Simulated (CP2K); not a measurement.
# Near-edge X-ray absorption of carbon tetrachloride by TDDFT, part 2 of 2

Wanted: line positions and strengths at the C K edge of carbon tetrachloride. Measured (soft X-ray absorption with high-harmonic source, Voigt fit, reported in Measurement of Coherent Vibrational Dynamics with X-ray Transient Absorption Spectroscopy Simultaneously at the Carbon K- and Chlorine L$_{2,3}$- Edges, arxiv:2405.05437, 2024): C 1s → 8t2* at 290.91 eV.

CP2K 2026.2; core excitations of carbon tetrachloride by linear-response TDDFT with core-valence separation.

So far. Step 4 (GW2X correction, C K edge): Against PBEh(45%) in aug-pc-1, the leading line moves by +3.90 eV, to 290.63 eV. Step 5 (Another functional, C K edge): Against PBEh(45%) in aug-pc-1, the leading line moves by +1.79 eV, to 288.52 eV; the strength of C2's goes from 0.2408 to 0.2517. The next line of C2 over the strength cut lies 7.05 eV higher, against 8.21.

## (6) Another functional, C K edge

Level of this step: core excitations by linear-response TDDFT with core-valence separation, all-electron GAPW, PBE0 (CP2K).

Changed: functional from PBEh(45%) to PBE0.

Contents of run.inp:

```
&GLOBAL
  PROJECT mol
  RUN_TYPE ENERGY
  PRINT_LEVEL LOW
  PREFERRED_DIAG_LIBRARY SCALAPACK
&END GLOBAL
&FORCE_EVAL
  &DFT
    BASIS_SET_FILE_NAME EMSL_BASIS_SETS
    POTENTIAL_FILE_NAME POTENTIAL
    AUTO_BASIS RI_XAS MEDIUM
    CHARGE 0
    &MGRID
      CUTOFF 300
      REL_CUTOFF 50
      NGRIDS 5
    &END MGRID
    &QS
      METHOD GAPW
    &END QS
    &POISSON
      PERIODIC NONE
      PSOLVER WAVELET
    &END POISSON
    &SCF
      SCF_GUESS ATOMIC
      EPS_SCF 1.0E-07
      MAX_SCF 60
    &END SCF
    &XC
      &XC_FUNCTIONAL
        &HYB_GGA_XC_PBEH
        &END HYB_GGA_XC_PBEH
      &END XC_FUNCTIONAL
      &HF
        FRACTION 0.25
        &MEMORY
          MAX_MEMORY 3600
        &END MEMORY
      &END HF
    &END XC
    &XAS_TDP
      &DONOR_STATES
        DEFINE_EXCITED BY_INDEX
        ATOM_LIST 2
        STATE_TYPES 1s
        N_SEARCH 21
        LOCALIZE
      &END DONOR_STATES
      TAMM_DANCOFF T
      N_EXCITED 30
      GRID C 150 200
      &KERNEL
        RI_REGION 3
        &XC_FUNCTIONAL
          &HYB_GGA_XC_PBEH
          &END HYB_GGA_XC_PBEH
        &END XC_FUNCTIONAL
        &EXACT_EXCHANGE
          FRACTION 0.25
        &END EXACT_EXCHANGE
      &END KERNEL
    &END XAS_TDP
    &LOCALIZE
    &END LOCALIZE
  &END DFT
  &SUBSYS
    &CELL
      ABC 11 11 11
      PERIODIC NONE
    &END CELL
    &TOPOLOGY
      &CENTER_COORDINATES
      &END CENTER_COORDINATES
    &END TOPOLOGY
    &COORD
      Cl    1.358632   -1.150867   -0.091636
      C    -0.000021   -0.000266   -0.000050
      Cl    0.631978    1.666725   -0.005483
      Cl   -1.072667   -0.233270   -1.404786
      Cl   -0.917923   -0.282322    1.501955
    &END COORD
    &KIND Cl
      BASIS_SET aug-pc-1
      POTENTIAL ALL
    &END KIND
    &KIND C
      BASIS_SET aug-pc-1
      POTENTIAL ALL
    &END KIND
  &END SUBSYS
&END FORCE_EVAL
```

Command:

```bash
> OMP_NUM_THREADS=2 cp2k.psmp -i run.inp -o run.out
```

Numbers of over 12 decimals in the logs are rounded to 6 here.

The program printed:

```text
 [... SCF ...]
 Total energy:                                             -1878.229610
 [...]
  # Start of calculations for donor state of type 1s for atom   2 of kind C
    The following localized MO(s) have been associated with the donor state(s)
    based on the overlap with the components of a minimal STO basis:
                                             Spin   MO index     overlap(sum)
                                                1          5          0.99359
    The next best overlap for spin 1 is 0.00000 for MO with index    1
    Mulliken population analysis retricted to the associated MO(s) yields:
                                                  Spin  MO index     charge
                                                     1         5      0.994
    Calculations done:
    First singlet XAS excitation energy (eV):                281.312430
  !===========================================================================!
  !     End of TDDFPT driven X-rays absorption spectroscopy calculations      !
  !===========================================================================!
 ENERGY| Total FORCE_EVAL ( QS ) energy [hartree]          -1878.229610
```

It took 40 s on 2 threads of Arm Neoverse V1, shared host; peak memory 1.3 GiB; 63 s of CPU time.

Against PBEh(45%) in aug-pc-1, the leading line moves by -5.28 eV, to 281.45 eV; the strength of C2's goes from 0.2408 to 0.2030. The next line of C2 over the strength cut lies 4.97 eV higher, against 8.21.

## (7) Another basis, C K edge

Changed: basis from aug-pc-1 to pc-1.

Contents of run.inp:

```
&GLOBAL
  PROJECT mol
  RUN_TYPE ENERGY
  PRINT_LEVEL LOW
  PREFERRED_DIAG_LIBRARY SCALAPACK
&END GLOBAL
&FORCE_EVAL
  &DFT
    BASIS_SET_FILE_NAME EMSL_BASIS_SETS
    POTENTIAL_FILE_NAME POTENTIAL
    AUTO_BASIS RI_XAS MEDIUM
    CHARGE 0
    &MGRID
      CUTOFF 300
      REL_CUTOFF 50
      NGRIDS 5
    &END MGRID
    &QS
      METHOD GAPW
    &END QS
    &POISSON
      PERIODIC NONE
      PSOLVER WAVELET
    &END POISSON
    &SCF
      SCF_GUESS ATOMIC
      EPS_SCF 1.0E-07
      MAX_SCF 60
    &END SCF
    &XC
      &XC_FUNCTIONAL
        &HYB_GGA_XC_PBEH
          _BETA 0.45
        &END HYB_GGA_XC_PBEH
      &END XC_FUNCTIONAL
      &HF
        FRACTION 0.45
        &MEMORY
          MAX_MEMORY 3600
        &END MEMORY
      &END HF
    &END XC
    &XAS_TDP
      &DONOR_STATES
        DEFINE_EXCITED BY_INDEX
        ATOM_LIST 2
        STATE_TYPES 1s
        N_SEARCH 21
        LOCALIZE
      &END DONOR_STATES
      TAMM_DANCOFF T
      N_EXCITED 30
      GRID C 150 200
      &KERNEL
        RI_REGION 3
        &XC_FUNCTIONAL
          &HYB_GGA_XC_PBEH
            _BETA 0.45
          &END HYB_GGA_XC_PBEH
        &END XC_FUNCTIONAL
        &EXACT_EXCHANGE
          FRACTION 0.45
        &END EXACT_EXCHANGE
      &END KERNEL
    &END XAS_TDP
    &LOCALIZE
    &END LOCALIZE
  &END DFT
  &SUBSYS
    &CELL
      ABC 11 11 11
      PERIODIC NONE
    &END CELL
    &TOPOLOGY
      &CENTER_COORDINATES
      &END CENTER_COORDINATES
    &END TOPOLOGY
    &COORD
      Cl    1.358632   -1.150867   -0.091636
      C    -0.000021   -0.000266   -0.000050
      Cl    0.631978    1.666725   -0.005483
      Cl   -1.072667   -0.233270   -1.404786
      Cl   -0.917923   -0.282322    1.501955
    &END COORD
    &KIND Cl
      BASIS_SET pc-1
      POTENTIAL ALL
    &END KIND
    &KIND C
      BASIS_SET pc-1
      POTENTIAL ALL
    &END KIND
  &END SUBSYS
&END FORCE_EVAL
```

The program printed:

```text
 [... SCF ...]
 Total energy:                                             -1878.315496
 [...]
  # Start of calculations for donor state of type 1s for atom   2 of kind C
    The following localized MO(s) have been associated with the donor state(s)
    based on the overlap with the components of a minimal STO basis:
                                             Spin   MO index     overlap(sum)
                                                1          5          0.99838
    The next best overlap for spin 1 is 0.00000 for MO with index    1
    Mulliken population analysis retricted to the associated MO(s) yields:
                                                  Spin  MO index     charge
                                                     1         5      0.999
    Calculations done:
    First singlet XAS excitation energy (eV):                286.548244
  !===========================================================================!
  !     End of TDDFPT driven X-rays absorption spectroscopy calculations      !
  !===========================================================================!
 ENERGY| Total FORCE_EVAL ( QS ) energy [hartree]          -1878.315496
```

Wall time 25 s (2 threads); peak memory 1.1 GiB.

Against PBEh(45%) in aug-pc-1, the leading line moves by -0.18 eV, to 286.55 eV. The next line of C2 over the strength cut lies 11.59 eV higher, against 8.21.

| atom | energy (eV) | states | strength, one atom |
| --- | --- | --- | --- |
| C2 (bonded to 4 Cl) | 286.55 | 3 | 0.2495 |
|  | 298.14 | 3 | 0.1191 |
|  | 302.58 | 3 | 0.0083 |
|  | 303.31 | 3 | 0.0074 |

## (8) Full TDDFT, C K edge

Changed: the Tamm–Dancoff approximation dropped. The orbitals of the earlier run with this functional and basis are copied in, so most of the SCF is skipped.

Contents of run.inp:

```
&GLOBAL
  PROJECT mol
  RUN_TYPE ENERGY
  PRINT_LEVEL LOW
  PREFERRED_DIAG_LIBRARY SCALAPACK
&END GLOBAL
&FORCE_EVAL
  &DFT
    BASIS_SET_FILE_NAME EMSL_BASIS_SETS
    POTENTIAL_FILE_NAME POTENTIAL
    AUTO_BASIS RI_XAS MEDIUM
    CHARGE 0
    &MGRID
      CUTOFF 300
      REL_CUTOFF 50
      NGRIDS 5
    &END MGRID
    &QS
      METHOD GAPW
    &END QS
    &POISSON
      PERIODIC NONE
      PSOLVER WAVELET
    &END POISSON
    &SCF
      SCF_GUESS RESTART
      EPS_SCF 1.0E-07
      MAX_SCF 60
    &END SCF
    &XC
      &XC_FUNCTIONAL
        &HYB_GGA_XC_PBEH
          _BETA 0.45
        &END HYB_GGA_XC_PBEH
      &END XC_FUNCTIONAL
      &HF
        FRACTION 0.45
        &MEMORY
          MAX_MEMORY 3600
        &END MEMORY
      &END HF
    &END XC
    &XAS_TDP
      &DONOR_STATES
        DEFINE_EXCITED BY_INDEX
        ATOM_LIST 2
        STATE_TYPES 1s
        N_SEARCH 21
        LOCALIZE
      &END DONOR_STATES
      TAMM_DANCOFF F
      N_EXCITED 30
      GRID C 150 200
      &KERNEL
        RI_REGION 3
        &XC_FUNCTIONAL
          &HYB_GGA_XC_PBEH
            _BETA 0.45
          &END HYB_GGA_XC_PBEH
        &END XC_FUNCTIONAL
        &EXACT_EXCHANGE
          FRACTION 0.45
        &END EXACT_EXCHANGE
      &END KERNEL
    &END XAS_TDP
    &LOCALIZE
    &END LOCALIZE
  &END DFT
  &SUBSYS
    &CELL
      ABC 11 11 11
      PERIODIC NONE
    &END CELL
    &TOPOLOGY
      &CENTER_COORDINATES
      &END CENTER_COORDINATES
    &END TOPOLOGY
    &COORD
      Cl    1.358632   -1.150867   -0.091636
      C    -0.000021   -0.000266   -0.000050
      Cl    0.631978    1.666725   -0.005483
      Cl   -1.072667   -0.233270   -1.404786
      Cl   -0.917923   -0.282322    1.501955
    &END COORD
    &KIND Cl
      BASIS_SET aug-pc-1
      POTENTIAL ALL
    &END KIND
    &KIND C
      BASIS_SET aug-pc-1
      POTENTIAL ALL
    &END KIND
  &END SUBSYS
&END FORCE_EVAL
```

The program printed:

```text
 [... SCF ...]
 Total energy:                                             -1878.335126
 [...]
  # Start of calculations for donor state of type 1s for atom   2 of kind C
    The following localized MO(s) have been associated with the donor state(s)
    based on the overlap with the components of a minimal STO basis:
                                             Spin   MO index     overlap(sum)
                                                1          5          0.99461
    The next best overlap for spin 1 is 0.00000 for MO with index    1
    Mulliken population analysis retricted to the associated MO(s) yields:
                                                  Spin  MO index     charge
                                                     1         5      0.995
    Calculations done:
    First singlet XAS excitation energy (eV):                286.731427
  !===========================================================================!
  !     End of TDDFPT driven X-rays absorption spectroscopy calculations      !
  !===========================================================================!
 ENERGY| Total FORCE_EVAL ( QS ) energy [hartree]          -1878.335126
```

Wall time 26 s (2 threads); peak memory 1.3 GiB; 37 s of CPU time.

Against PBEh(45%) in aug-pc-1, the leading lines stay where they were.

## (9) The C K edge level by level

| level | exact exchange (%) | C2 (eV) |
| --- | --- | --- |
| PBE0 | 25 | 281.45 |
| PBEh(45%) | 45 | 286.73 |
| BHandHLYP | 50 | 288.52 |
| PBEh(45%) + GW2X | 45 | 290.63 |

Leading lines.

## (10) Against the measurement, C K edge

Computed minus measured (eV); the lines are matched by atom and order, which is our assignment:

| level | C 1s → 8t2*, 290.91 eV |
| --- | --- |
| PBE0 | -9.46 |
| PBEh(45%) | -4.18 |
| BHandHLYP | -2.39 |
| PBEh(45%) + GW2X | -0.28 |
| PBEh(45%), pc-1 | -4.36 |
| PBEh(45%), full TDDFT | -4.18 |

## (11) Summary of results

| Property | Result |
| --- | --- |
| C 1s ionisation energy, PBEh(45%) + GW2X | C2 296.59 eV |
| C K edge, leading lines, PBEh(45%) + GW2X | C2 290.63 eV |

In words: Against the measurement, PBEh(45%) + GW2X comes nearest (0.28 eV off). One molecule doesn't rank the functionals. At the C K edge the leading line of C2 moves from 281.4 eV (PBE0) to 288.5 eV (BHandHLYP); with GW2X it lies at 290.6 eV (PBEh(45%)). Lines are vertical, at one geometry, with no vibrational structure. GW2X ionisation energies and lines can be off by 1 to 2 eV either way, and a good line position may hide errors that cancel. These values hold no scalar relativity, about 0.1 eV for C 1s. Rydberg lines, and the discretised continuum above threshold, depend on the basis and the box.

[Banner, clock and machine lines of the logs are left out without a mark of their own.]

[Logs are printed without paths, hosts, clocks, repeated set-up lines and the standing remarks that a program may print on its own settings, such as how far it seeks lower states.]

[Hosts, paths, dates, database ids (printed as entryN), source tags and the programs' standing remarks are cut or masked in the printed files.]
